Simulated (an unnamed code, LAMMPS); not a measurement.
# Settings and their price: glassy 76SiO2-24MgO (mol %) (94 atoms)

Density of this cell: 2.49 g/cm³. The cell holds 94 atoms: 26 Si, 8 Mg and 60 O. Cell: a = 10.793 Å, b = 10.793 Å, c = 10.793 Å, α = 90.0°, β = 90.0°, γ = 90.0°. 94 atoms (26 Si, 8 Mg, 60 O) placed at random at 2.34 g/cm³, melted at 4000 K for 10 ps at fixed volume with the Morse and Coulomb pair potential with partial charges (Pedone, Malavasi, Menziani, Cormack and Segre, J. Phys. Chem. B 110, 11780 (2006)). Quenched from 4000 K to 300 K at 50 K/ps and fixed volume, held 10 ps at zero pressure.

Geometry: as built.

Reference run: Kohn-Sham DFT, PBE, PAW (set soft_2), plane waves (unnamed code), cutoff 420 eV, Γ point, fixed occupations.

```
r.m.s. force component                           : 1.265 eV/Å
pressure                                         : 3.423 GPa
gap (highest filled to lowest empty level) : 2.259 eV
SCF cycles                                       : 9
time                                             : 7.8 s on 8 threads of Intel Xeon 6975P-C (Granite Rapids), shared host
```

Q: Estimate how much each variant changes the results, and its time and memory.
- cutoff 600 eV
- functional PBEsol
- support functions low
- cutoff 300 eV
- functional RPBE
- accuracy high
- JTH PAW set (1380 eV)
- k-mesh 2×2×2
- scf.occupations.method = "cold" and scf.occupations.width = 0.01

Each row is set against the plane-wave reference (Kohn-Sham DFT, PBE, PAW (set soft_2), plane waves; r.m.s. force component 1.27 eV/Å). Energies are set beside the reference only for runs with its functional, potentials and electron count. The program adds a Pulay correction for the finite basis to its stress, so pressure follows the cutoff otherwise than in a code without one. Times are for 8 threads of Intel Xeon 6975P-C (Granite Rapids), shared host. The reference's time includes grids, which some other runs skip.

```tsv
run	Δ force, r.m.s. (meV/Å)	share of r.m.s. force (%)	Δ energy (meV/atom)	Δ pressure (GPa)	Δ gap (eV)	cycles	time	host memory (GiB)
reference	-	-	-	-	-	9	7.8 s	1.6
cutoff 600 eV	0.5	0.0395	-3.71	0.01	8.0e-4	9	10 s	2.6
functional PBEsol	55.7	4.40	-	-2.67	-0.0617	10	7.9 s	1.6
support functions low	0.614	0.0486	-4.82	0.0083	-3.0e-4	13	61 s	2.8
cutoff 300 eV	18.3	1.44	297	0.0398	-0.0338	10	4.7 s	1.2
functional RPBE	60.8	4.81	-	3.15	0.153	9	7.6 s	1.6
accuracy high	0.018	0.0014	0	0	0	12	9.4 s	1.8
JTH PAW set (1380 eV)	76.6	6.06	-	-1.39	-0.0051	13	48 s	9.6
k-mesh 2×2×2	3.87	0.306	-1.02	0.0135	0.0086	9	60 s	12
scf.occupations.method = "cold" and scf.occupations.width = 0.01	0.006	5.0e-4	0	0	0	9	7.6 s	1.6
```

Among the changes of functional, dispersion, potentials or spin set against this reference, JTH PAW set (1380 eV) moves the forces most, by 77 meV/Å r.m.s. (6.1 %). Among numerical settings the force difference runs from 0.006 meV/Å (scf.occupations.method = "cold" and scf.occupations.width = 0.01) to 18 meV/Å (cutoff 300 eV). At 94 atoms the run with support functions low takes roughly 7.9 times the time of plane waves (whose run also made extra analyses, so the like-for-like ratio is larger), in 13 SCF cycles against 9. Differences between support functions and plane waves include what basis error the plane-wave run still has. 

[Logs are printed without paths, hosts, clocks, repeated set-up lines and the standing remarks that a program may print on its own settings, such as how far it seeks lower states.]

[Hosts, paths, dates, database ids (printed as entryN), source tags and the programs' standing remarks are cut or masked in the printed files.]
